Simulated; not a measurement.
# SiO2 (P3_121): Ta_Si, q = −1, part 2 of 2

Wanted: the geometry of Ta_Si at charge −1 in SiO2 (P3_121), and the states that it brings. We take a cell of 72 host atoms with 1 Si taken out and 1 Ta put in.

Plane-wave PAW DFT, r2SCAN; relaxation and single points of a defect supercell at fixed charge in a uniform background.

So far: Set-up; Relaxation, r2SCAN.

**3. Single point**

Level of this step: plane-wave PAW DFT, r2SCAN; single point of a charged defect supercell on the structure relaxed with r2SCAN; PAW set soft_1.

Defect states can disperse in a cell of this size, so the energy is taken again at a 2×2×2 shifted mesh, on the relaxed structure. This run also reports how far each state near the gap is spread.

The sampling is now a 2×2×2 shifted mesh.

The input, qm1.point/input.yaml:

```yaml
crystal:
  checkpoint: "../qm1.relax.run"
  host: checkpoint
total_charge: -1
basis:
  ecutwfc: 500
  xc_grid: 2
hamiltonian:
  xc: r2scan
  pseudopotentials: { kind: paw, paw: { folder: soft_1 } }
kpoints:
  mp_grid: { grid: [2, 2, 2], shift: [0.5, 0.5, 0.5] }
scf:
  occupations: { method: fermi_dirac, width: 0.01 }
  max_iter: 100
output:
  forces: true
  eigenvalues: true
  charged_corrections:
    epsilon: [2.49, 2.49, 2.52]
    static_epsilon: [4.64, 4.64, 4.86]
    defect_position: [0.265514, 0.265514, 0.5]
  eigenstates: { localisation: true }
  populations: true
  band_densities: [{ bands: [v1, v1] }, { bands: [c1, c1] }]
  write_density: true
  write_potential: true
  volumetric_format: npy
checkpoint:
  read: "../qm1.relax.run"
  write: "../qm1.point.run"
  compress: false
  write_wavefunctions: false
  write_every: 100000
```

On the command line:

```
dft run input.yaml --threads 4 --pin off --max-ram 15073MiB --backend cpu --events-out ev --progress --plain --runs-dir out
```

Numbers of over 12 decimals in the logs are rounded to 6 here.

Output:

```text
[...]
crystal.checkpoint: the structure is that of <dir>, a `relax` run, at its step 12: its result, under r2scan at a charge of -1 e; 72 atoms read, 0 with a starting moment; crystal.structure_sha256 for this input is
[...]
Crystal: 72 atoms, lattice volume = 908.797 Å³
Basis set: ecut = 500 eV, 23025 PW (Γ), exchange–correlation on 144×144×160 points (8 copies of the dense FFT grid, shifted against one another)
Bands: 269, of which v1, the nominal top of the filled ones, is band 197 counted from 1 (196 counted from 0)
Symmetry: 1 space group operations
[...]
k-points: 4 of 8 (time reversal used)
[...]
Stability of the state it starts from, as read at its close in the unpolarized treatment: not read negative (Ritz values of 1 − χ₀K, real part plus size of imaginary part, from 0.97 to 1.7, by its mixing steps under no symmetry)
[...]
SCF iter   6: F=-52018.041795 eV  HF=-52018.041795 eV  |F-HF|=6.98e-9  |Δ(HF+E_count)|=   3.78e-8  Δρ=1.69e-6  dr2=1.91e-8  dr2_τ=3.01e-9  ethr=2.54e-11  ⟨swp⟩=14.8  Hψ=7973  notcnv=0
SCF 1 converged in 6 iterations: F = -52018.041795 eV  dr2 = 1.91e-8
[...]
SCF converged after 6 iterations
Free energy (F): -52018.041795 eV
[...]
Internal energy: -52018.041795 eV  (E = F + TS)
E sigma→0 (E₀):  -52018.041795 eV
Fermi energy:    8.248405 eV
[...]
--- Forces (eV/Å), atoms counted from 1 ---
  atom   1  Si    -0.00151624    -0.00116552     0.00131071
  atom   2  Si    -0.02130975    -0.00745739    -0.01352295
  [... 1 atom left out ...]
  atom   4  O      0.00256266     0.01130812     0.01571371
  [... 4 atoms left out ...]
  atom   9  O     -0.00552948    -0.00560060     0.01286224
  atom  10  Ta     0.00505888     0.00710409     0.00039307
  [... 1 atom left out ...]
  atom  12  Si     0.00312382    -0.02433217     0.01612913
  [... 1 atom left out ...]
  atom  14  O     -0.00524487    -0.00907362    -0.01356914
  atom  15  O      0.00373892     0.00744052    -0.00921812
  atom  16  O      0.00670663     0.00394114    -0.01495760
  [... 13 atoms left out ...]
  atom  30  Si    -0.01232497     0.00513339     0.01177666
  [... 7 atoms left out ...]
  atom  38  Si     0.00783183    -0.00678216    -0.01314323
  [... 34 atoms left out ...]
  max |Σ_I F_I| component: 2.59e-3 eV/Å
[...]
F Makov-Payne    = n/a  (the rows are of the electrons' constant alone; dft place-levels tells what screens the charge)
[...]
--- Band table (eV) ---
[...]
[... further k-points left out ...]
--- Löwdin populations: 72 sites ---
  site symbol       q [e]
     0     Si      2.2052
     1     Si      2.2705
  [... 1 atom left out ...]
     3      O      6.7349
  [... 4 atoms left out ...]
     8      O      6.7357
     9     Ta     11.9122
  [... 1 atom left out ...]
    11     Si      2.2703
  [... 1 atom left out ...]
    13      O      6.7357
    14      O      6.7943
    15      O      6.7349
  [... 13 atoms left out ...]
    29     Si      2.2452
  [... 7 atoms left out ...]
    37     Si      2.2451
  [... 34 atoms left out ...]
  spilling = 0.013160 (of n_electrons = 394.000000)
--- Band densities, each state counted as filled ---
  window                                       electrons  max residual (eV)  cut levels
  bands: [v1, v1]                               2.000000             1.3e-9           0
  bands: [c1, c1]                               2.000000             1.6e-4           0
```

Wall time 1.9 min (4 threads of Arm Neoverse V1, shared host); peak memory 5.6 GiB; 7.6 min of CPU time.

The column dr2 measures how far the density is from self-consistency, as an energy; F and HF (Harris–Foulkes) agree once it is small.

Under r2SCAN at a 2×2×2 shifted mesh the largest force component on this structure is 0.02 eV/Å.

From eigenstates.tsv, first k-point; energies on the run's zero. The participation number counts the atoms that a state is spread over, of 72; bands count from 0.

```
spin  band  energy (eV)  occupation  participation  largest share on  share
both   191        2.186        2.00           27.0               O14   0.10
both   192        2.199        2.00           17.5               O33   0.14
both   193        2.231        2.00           24.1               O44   0.12
both   194        2.311        2.00           15.9               O14   0.16
both   195        2.537        2.00            6.8                O4   0.25
both   196        7.176        2.00            2.9              Ta10   0.57
both   197        9.519        0.00            2.7              Ta10   0.59
both   198        9.596        0.00            2.8              Ta10   0.58
both   199        9.640        0.00            2.7              Ta10   0.59
both   200        9.741        0.00           58.0              Ta10   0.06
both   201       10.036        0.00           26.5              Ta10   0.12
```

Under r2SCAN at the first k-point of a 2×2×2 shifted mesh, the highest filled state is spread over 3 of 72 atoms, and the lowest empty one, 2.34 eV above it, is spread over 3 of 72 atoms.

Valence electrons by atom (Löwdin), nearest atoms first, with the excess over far atoms of the same element, which can also hold differences between inequivalent host sites (the log counts sites from 0):

```csv
atom,distance from the centre (Å),electrons,excess
Ta10,0.05,11.912,-
O16,1.91,6.735,-0.060
O4,1.92,6.735,-0.060
O14,1.96,6.736,-0.060
O9,1.96,6.736,-0.060
Si12,3.01,2.270,0.063
Si2,3.02,2.271,0.064
Si30,3.14,2.245,0.038
```

Smooth density of the highest filled band in the ac plane at fractional y = 0.266, through the centre, with atoms of Si and Ta and O within 0.45 Å of it.

Values in Å⁻³, 13 rows by 16 columns, each cell a mean:
```
0.00 0.00 0.00 0.00 0.00 0.00 0.00 0.00 0.00 0.00 0.00 0.00 0.00 0.00 0.00 0.00
0.00 0.00 0.00 0.00 0.00 0.00 0.00 0.00 0.00 0.00 0.00 0.00 0.00 0.00 0.00 0.00
0.00 0.00 0.00 0.00 0.00 0.00 0.00 0.00 0.00 0.00 0.00 0.00 0.00 0.00 0.00 0.00
0.00 0.00 0.00 0.00 0.00 0.00 0.00 0.00 0.00 0.00 0.00 0.00 0.00 0.00 0.00 0.00
0.00 0.00 0.00 0.00 0.00 0.01 0.02 0.01 0.00 0.00 0.00 0.00 0.00 0.00 0.00 0.00
0.00 0.02 0.03 0.03 0.07 0.11 0.09 0.03 0.01 0.00 0.00 0.00 0.00 0.00 0.00 0.00
0.01 0.04 0.13 0.13 0.11 0.17 0.10 0.02 0.00 0.00 0.00 0.00 0.00 0.00 0.00 0.01
0.01 0.02 0.04 0.03 0.05 0.01 0.00 0.00 0.00 0.00 0.00 0.00 0.00 0.01 0.01 0.01
0.00 0.00 0.00 0.00 0.00 0.00 0.00 0.00 0.00 0.00 0.00 0.00 0.00 0.00 0.00 0.00
0.00 0.00 0.00 0.00 0.00 0.00 0.00 0.00 0.00 0.00 0.00 0.00 0.00 0.00 0.00 0.00
0.00 0.00 0.00 0.00 0.00 0.00 0.00 0.00 0.00 0.00 0.00 0.00 0.00 0.00 0.00 0.00
0.00 0.00 0.00 0.00 0.00 0.00 0.00 0.00 0.00 0.00 0.00 0.00 0.00 0.00 0.00 0.00
0.00 0.00 0.00 0.00 0.00 0.00 0.00 0.00 0.00 0.00 0.00 0.00 0.00 0.00 0.00 0.00
```
Columns run along a (9.8 Å), rows up along c (10.8 Å). Atoms in or near the plane, at fractional coordinates: Si at (0.27, 0.00), Si at (0.00, 0.33), Ta at (0.27, 0.50), Si at (0.00, 0.83), O at (0.43, 0.94), Si at (0.77, 0.99), Si at (0.51, 0.32), O at (0.63, 0.40), O at (0.92, 0.44), Si at (0.77, 0.50), Si at (0.50, 0.83), O at (0.93, 0.93).

Smooth density of the lowest empty band in the ac plane at fractional y = 0.266, through the centre, with atoms of Si and Ta and O within 0.45 Å of it.

Values in Å⁻³, 13 rows by 16 columns, each cell a mean:
```
0.00 0.00 0.00 0.00 0.00 0.00 0.01 0.00 0.00 0.00 0.00 0.00 0.00 0.00 0.01 0.00
0.00 0.00 0.00 0.00 0.00 0.00 0.00 0.00 0.00 0.00 0.00 0.00 0.00 0.00 0.00 0.00
0.00 0.00 0.00 0.00 0.00 0.00 0.00 0.00 0.00 0.00 0.00 0.00 0.00 0.00 0.00 0.00
0.00 0.00 0.00 0.00 0.00 0.00 0.00 0.00 0.00 0.00 0.00 0.00 0.00 0.00 0.00 0.00
0.00 0.00 0.01 0.02 0.01 0.00 0.00 0.00 0.00 0.00 0.00 0.00 0.00 0.00 0.00 0.00
0.00 0.00 0.03 0.17 0.12 0.02 0.01 0.00 0.00 0.00 0.00 0.00 0.00 0.00 0.00 0.00
0.00 0.00 0.01 0.06 0.12 0.10 0.01 0.00 0.00 0.00 0.00 0.00 0.00 0.00 0.00 0.00
0.00 0.00 0.00 0.01 0.15 0.12 0.01 0.00 0.00 0.00 0.00 0.00 0.00 0.00 0.01 0.00
0.00 0.00 0.00 0.00 0.01 0.00 0.01 0.01 0.00 0.00 0.00 0.00 0.00 0.00 0.00 0.00
0.00 0.00 0.00 0.00 0.00 0.00 0.00 0.00 0.00 0.00 0.00 0.00 0.00 0.00 0.00 0.00
0.00 0.00 0.00 0.00 0.00 0.00 0.00 0.00 0.00 0.00 0.00 0.00 0.00 0.00 0.00 0.00
0.00 0.00 0.00 0.00 0.00 0.00 0.00 0.00 0.00 0.00 0.00 0.00 0.00 0.00 0.00 0.00
0.00 0.00 0.00 0.00 0.00 0.00 0.00 0.00 0.00 0.00 0.00 0.00 0.00 0.00 0.00 0.00
```
Columns run along a (9.8 Å), rows up along c (10.8 Å). Atoms in or near the plane, at fractional coordinates: Si at (0.27, 0.00), Si at (0.00, 0.33), Ta at (0.27, 0.50), Si at (0.00, 0.83), O at (0.43, 0.94), Si at (0.77, 0.99), Si at (0.51, 0.32), O at (0.63, 0.40), O at (0.92, 0.44), Si at (0.77, 0.50), Si at (0.50, 0.83), O at (0.93, 0.93).

Valence density in the ac plane at fractional y = 0.266, through the centre, with atoms of Si and Ta and O within 0.45 Å of it. It is the smooth field of the valence electrons, not physical close to the nuclei.

Ten steps, logarithmic in the rise over the least value, from '_' (0.0 e/Å³) to '@' (6.0 e/Å³), each cell a mean:
```
--::::--==++==----++##%%%%**--::::--==++==::--++##%%%%**
==--==++####**====++%%@@@@##==--==++####++====++%%@@@@##
==--++##%%%%**==--==**####**====++##%%##**==--==**%%%%**
----==++****==::....--======::--==******==::..::--==++==
------------::..____..::--------==------::..____..::----
++++==--....__________..::==++++==::....__________..::==
++++==::..____________..::==++++==::..____________..::==
--==--::..........______..::--==--..____......______..::
............::::::....____..........__..::::::....____..
________..::--====--::....__________..::------::..______
______..::++##%%%%**==::..__________..::--------::::::..
::....::--##@@@@@@%%++--::..____....::----::::==++**++==
==::::::==**%%@@@@##++==--::....::==++++==----++##@@@@##
++--::--====**####++++++++==----==**%%##**====++%%@@@@%%
==----========----==++****++====++##%%%%**--::==**####**
------======--::..::==++++==----++******==::....--======
======----::....__..::------::----==--::..______..::::--
++++==--....__________..::--==++==--::..__________..::==
++++==::..____________..::--++****==::____________..::==
====--::..__......______..--++**++==::........______..::
......____..::::::::..__..::--==--::....::::::....____..
________..::--==--::..______..........::------::..______
________..::--------::::....________..::--------::::....
..____..::--::::::==++++==--..____..::--::::::--==++==--
```
Columns run along a (9.8 Å), rows up along c (10.8 Å). Atoms in or near the plane, at fractional coordinates: Si at (0.27, 0.00), Si at (0.00, 0.33), Ta at (0.27, 0.50), Si at (0.00, 0.83), O at (0.43, 0.94), Si at (0.77, 0.99), Si at (0.51, 0.32), O at (0.63, 0.40), O at (0.92, 0.44), Si at (0.77, 0.50), Si at (0.50, 0.83), O at (0.93, 0.93).

**4. What came out**

```
charge                                                                 : −1
total moment                                                           : none, the run has no spin polarisation
energy gained in the first finished relaxation of this state as set up : 13.98 eV, from the randomly displaced start
largest displacement from the ideal sites                              : 0.74 Å
neighbours of Ta10                                                     : O 1.93, O 1.93, O 1.94, O 1.94, Si 3.04, Si 3.04 Å
move of Ta10 off its site                                              : 0.04 Å
highest filled state at the first k-point                              : spread over 3 of 72 atoms
lowest empty state at the first k-point                                : 2.34 eV above it, spread over 3 of 72 atoms
```

What this shows: At charge −1 the cell relaxes by 13.98 eV from its start (a figure that depends in part on that start) in its first finished relaxation; after the last one (r2SCAN) atoms stand up to 0.74 Å from the ideal sites; at the first k-point the highest filled state is spread over 3 of 72 atoms and the lowest empty one lies 2.34 eV above it. The energy fell by 13.979 eV from the randomly displaced start; against the sites as typed, O14 ends farthest off, by 0.74 Å, once the mean shift is taken out. Keep in mind: r2SCAN makes the gap too small and tends to spread out bound carriers; spin–orbit coupling, which can matter with heavy atoms, is left out.

[Logs are printed without paths, hosts, clocks, repeated set-up lines and the standing remarks that a program may print on its own settings, such as how far it seeks lower states.]

[Hosts, paths, dates, database ids (printed as entryN), source tags and the programs' standing remarks are cut or masked in the printed files.]

[A defect's name tells the site on which it was built; relaxed atoms can leave that site.]

[For some hosts the program warned that the k-mesh of the response run may be too coarse for force constants and the static dielectric constant; such warnings are not shown here.]
